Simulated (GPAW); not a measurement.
# Bilayer T-MgBr2: surface electronic structure, part 4 of 4

Wanted: the bands by layer, the work function or ionisation potential, and valence spectra of bilayer T-MgBr2.

GPAW 26.7.0; DFT, PBEsol, PAW datasets of GPAW, plane waves, scalar-relativistic.

So far, gap on the k-mesh (eV): step 2 (the crystal that the slab is cut from) 4.13.

The database entry behind the starting cell has ideal inner coordinates that were not refined, so it need not match the best structure at ambient conditions.

## (4) Bands by layer (continued)

Peaks of A(k,E) at the labelled points: for each region the eleven nearest the zero at most, each over 6 % of that point's highest, and the highest may be left out; weight and spread sum the levels within three half widths or 0.3 eV, so near peaks share levels. Peaks of the spectral function, the first 40 of 70 rows:

```
point  weight on  E (eV)  A (1/eV)  weight near the peak  rms spread of levels (eV)
    K      total   -2.96     4.664                     4                      0.212
    K      total   -2.52     6.711                     5                      0.205
    K      total   -2.42     6.663                     4                      0.096
    K      total   -1.86      4.06                     2                      0.077
    K      total   -0.84     5.298                     4                      0.151
    K      total   -0.56     5.241                     4                      0.151
    K      total    6.18     2.384                     2                      0.224
    K      total    6.62     2.417                     2                      0.224
    K        top   -2.96     1.378                 1.105                       0.21
    K        top    -2.4     2.097                 1.208                      0.095
    K        top   -1.88     1.156                  0.55                      0.077
    K        top   -0.84     1.662                 1.207                      0.151
    K        top   -0.56     1.515                 1.207                      0.151
    K        top    6.18     0.827                 0.724                      0.224
    K        top    6.62     0.907                 0.724                      0.224
    K     middle   -2.98     1.695                 1.592                      0.214
    K     middle   -2.56     2.557                 1.728                      0.191
    K     middle   -1.82     1.619                 0.828                      0.077
    K     middle   -0.84      1.75                 1.404                      0.151
    K     middle   -0.56     1.957                 1.404                      0.151
    K     middle    6.18     0.654                 0.492                      0.222
    K     middle    6.62     0.536                 0.492                      0.222
    Γ      total   -3.18     2.443                     2                      0.201
    Γ      total    -2.8     2.462                     2                      0.201
    Γ      total   -0.84     3.227                     1                          0
    Γ      total   -0.32     11.01                     9                       0.16
    Γ      total   -0.04     10.92                     9                       0.16
    Γ      total    4.64      2.35                     1                          0
    Γ      total    5.22     2.464                     1                          0
    Γ      total    5.98     4.405                     2                      0.011
    Γ      total    7.08     2.978                     2                      0.113
    Γ      total    7.24     2.976                     2                      0.113
    Γ        top   -3.18     0.762                  0.68                        0.2
    Γ        top    -2.8     0.897                  0.68                        0.2
    Γ        top   -0.84     0.987                 0.326                          0
    Γ        top   -0.32     2.964                 2.487                      0.157
    Γ        top   -0.04     3.147                 2.487                      0.157
    Γ        top    4.64       0.7                 0.294                          0
    Γ        top    5.22       0.9                 0.379                          0
    Γ        top    5.96     1.192                 0.536                      0.011
```

The planar mean, electrostatic potential oscillates, so the rows of the table below give means over windows of 1 Å about each position, cut where the curve ends. Its maxima inside the range that stand out by 2 % of the span (Å: eV): 8.4: -0.573, 9.8: -0.642, 12.2: 6.89, 14.6: -0.642, 16.0: -0.573. Its minima: 7.6: -10.1, 9.0: -4.08, 10.6: -10.2, 13.8: -10.2, 15.3: -4.08, 16.8: -10.1.

From the valence-band maximum. Planar mean, electrostatic potential against z; means over each step:

z (Å), planar mean, electrostatic potential (eV) and a bar from the least value:
```
        0        7.3 ##############################
        1        7.3 ##############################
        2        7.3 ##############################
        3        7.3 ##############################
        4        7.3 ##############################
        5        7.3 ##############################
        6        6.9 #############################
        7       -0.9 #############
        8       -4.8 ####
        9       -2.7 #########
       10       -3.8 ######
       11       -2.7 #########
       12        6.5 ############################
       13        2.9 #####################
       14       -6.8 
       15       -2.3 #########
       16       -2.2 ##########
       17       -6.0 ##
       18        5.7 ###########################
       19        7.3 ##############################
       20        7.3 ##############################
       21        7.3 ##############################
       22        7.3 ##############################
       23        7.3 ##############################
       24        7.3 ##############################
```

The DOS has structure finer than the step of the table below, so its rows give means over 0.5 eV, whole bins alone (the curve runs from -15.0 to 7.91 eV). Peaks (eV: height): -12.99: 18.9, -2.79: 7.77, -0.49: 16.8, 6.21: 5.23, 7.61: 7.63.

The DOS by E, zero at the valence-band maximum; means over each step:

E (eV), DOS (states/eV/cell) and a bar:
```
    -14.5        0.0 
    -14.0        0.1 
    -13.5        3.5 ########
    -13.0       12.0 ############################
    -12.5        0.3 #
    -12.0        0.0 
    -11.5        0.0 
    -11.0        0.0 
    -10.5        0.0 
    -10.0        0.0 
     -9.5        0.0 
     -9.0        0.0 
     -8.5        0.0 
     -8.0        0.0 
     -7.5        0.0 
     -7.0        0.0 
     -6.5        0.0 
     -6.0        0.0 
     -5.5        0.0 
     -5.0        0.0 
     -4.5        0.0 
     -4.0        0.0 
     -3.5        1.8 ####
     -3.0        7.1 ################
     -2.5        4.8 ###########
     -2.0        3.3 ########
     -1.5        6.7 ###############
     -1.0        8.1 ###################
     -0.5       13.0 ##############################
      0.0        3.2 #######
      0.5        0.0 
      1.0        0.0 
      1.5        0.0 
      2.0        0.0 
      2.5        0.0 
      3.0        0.0 
      3.5        0.0 
      4.0        0.0 
      4.5        0.0 
      5.0        0.2 
      5.5        1.7 ####
      6.0        3.9 #########
      6.5        4.0 #########
      7.0        4.0 #########
      7.5        6.1 ##############
```

Electrostatic potential energy averaged over the atom's compensation charge by atom:

```csv
atom,electrostatic potential energy averaged over the atom's compensation charge (eV)
Br1,-117
Mg2,-57
Br3,-117
Br4,-117
Mg5,-57
Br6,-117
```

States with weight above 0.08 nearest the zero at K of the zone, within the window kept, -3.5 to 7.5 eV (levels that the program groups as degenerate share a row):

```csv
E (eV),"weight, total","weight, top","weight, middle"
-3.04,1.00,0.27,0.41
-2.94,1.00,0.32,0.32
-2.57,2.00,0.51,0.87
-2.38,2.00,0.69,0.54
-1.90,1.00,0.29,0.38
-1.75,1.00,0.26,0.45
-0.85,2.00,0.64,0.63
-0.55,2.00,0.56,0.77
6.17,1.00,0.34,0.28
6.62,1.00,0.38,0.21
```

States with weight above 0.08 nearest the zero at Γ of the zone, within the window kept, -3.5 to 7.5 eV (levels that the program groups as degenerate share a row):

| E (eV) | weight, total | weight, top | weight, middle |
| --- | --- | --- | --- |
| -3.19 | 1.00 | 0.30 | 0.34 |
| -2.79 | 1.00 | 0.38 | 0.22 |
| -0.86 | 1.00 | 0.33 | 0.30 |
| -0.38 | 2.00 | 0.46 | 0.99 |
| -0.33 | 2.00 | 0.57 | 0.78 |
| -0.19 | 1.00 | 0.29 | 0.36 |
| -0.04 | 2.00 | 0.64 | 0.66 |
| 0.00 | 2.00 | 0.53 | 0.87 |
| 4.63 | 1.00 | 0.29 | 0.36 |
| 5.21 | 1.00 | 0.38 | 0.19 |

States with weight above 0.08 nearest the zero at M of the zone, within the window kept, -3.5 to 7.5 eV (levels that the program groups as degenerate share a row):

| E (eV) | weight, total | weight, top | weight, middle |
| --- | --- | --- | --- |
| -2.98 | 1.00 | 0.33 | 0.31 |
| -2.79 | 1.00 | 0.30 | 0.36 |
| -1.46 | 1.00 | 0.28 | 0.38 |
| -1.19 | 1.00 | 0.25 | 0.46 |
| -1.12 | 1.00 | 0.35 | 0.26 |
| -1.11 | 1.00 | 0.31 | 0.35 |
| -0.65 | 1.00 | 0.27 | 0.40 |
| -0.62 | 1.00 | 0.33 | 0.30 |
| -0.51 | 1.00 | 0.31 | 0.36 |
| -0.41 | 1.00 | 0.25 | 0.46 |

The largest force component on a free atom is 0.028 eV/Å, so the atoms are at rest for these settings too.

## (5) Results

```json
{"ionisation potential": "7.34 eV", "electron affinity (Kohn–Sham)": "2.70 eV"}
```

**Reading.** The valence top of bilayer T-MgBr2 lies 7.34 eV below the vacuum and the lowest empty level 2.70 eV. The gap on the path is direct at Γ. The scalar-relativistic gap is 0.51 eV wider than in the crystal as given, the usual direction, since the bands that disperse along the stacking narrow in few sheets; relaxation of the sheet may add to it. The in-plane lattice is the parent's, not this functional's own, and band edges are sensitive to such strain. The affinity uses the Kohn–Sham gap, which is too small, so the true affinity is lower and the true ionisation potential usually higher.

What the underlying runs cost (GPAW, PBEsol, MgBr2, cutoff 420 eV), all on 4 MPI ranks of AMD EPYC 7R43 (Zen 3), shared host:

| run | atoms | k-mesh | wall time |
| --- | --- | --- | --- |
| SCF | 3 | 6×6×4 | 8.9 s |
| relaxation | 6 | 6×6×1 | 59 s |
| SCF and bands | 6 | 12×12×1 | 2.9 min |

[Logs are printed without paths, hosts, clocks, repeated set-up lines and the standing remarks that a program may print on its own settings, such as how far it seeks lower states.]

[Hosts, paths, dates, database ids (printed as entryN), source tags and the programs' standing remarks are cut or masked in the printed files.]

[Maps of the electrostatic potential energy from the unnamed code leave out the sawtooth potential of an applied field or a dipole correction, so their vacuum need not be flat; work functions include it.]
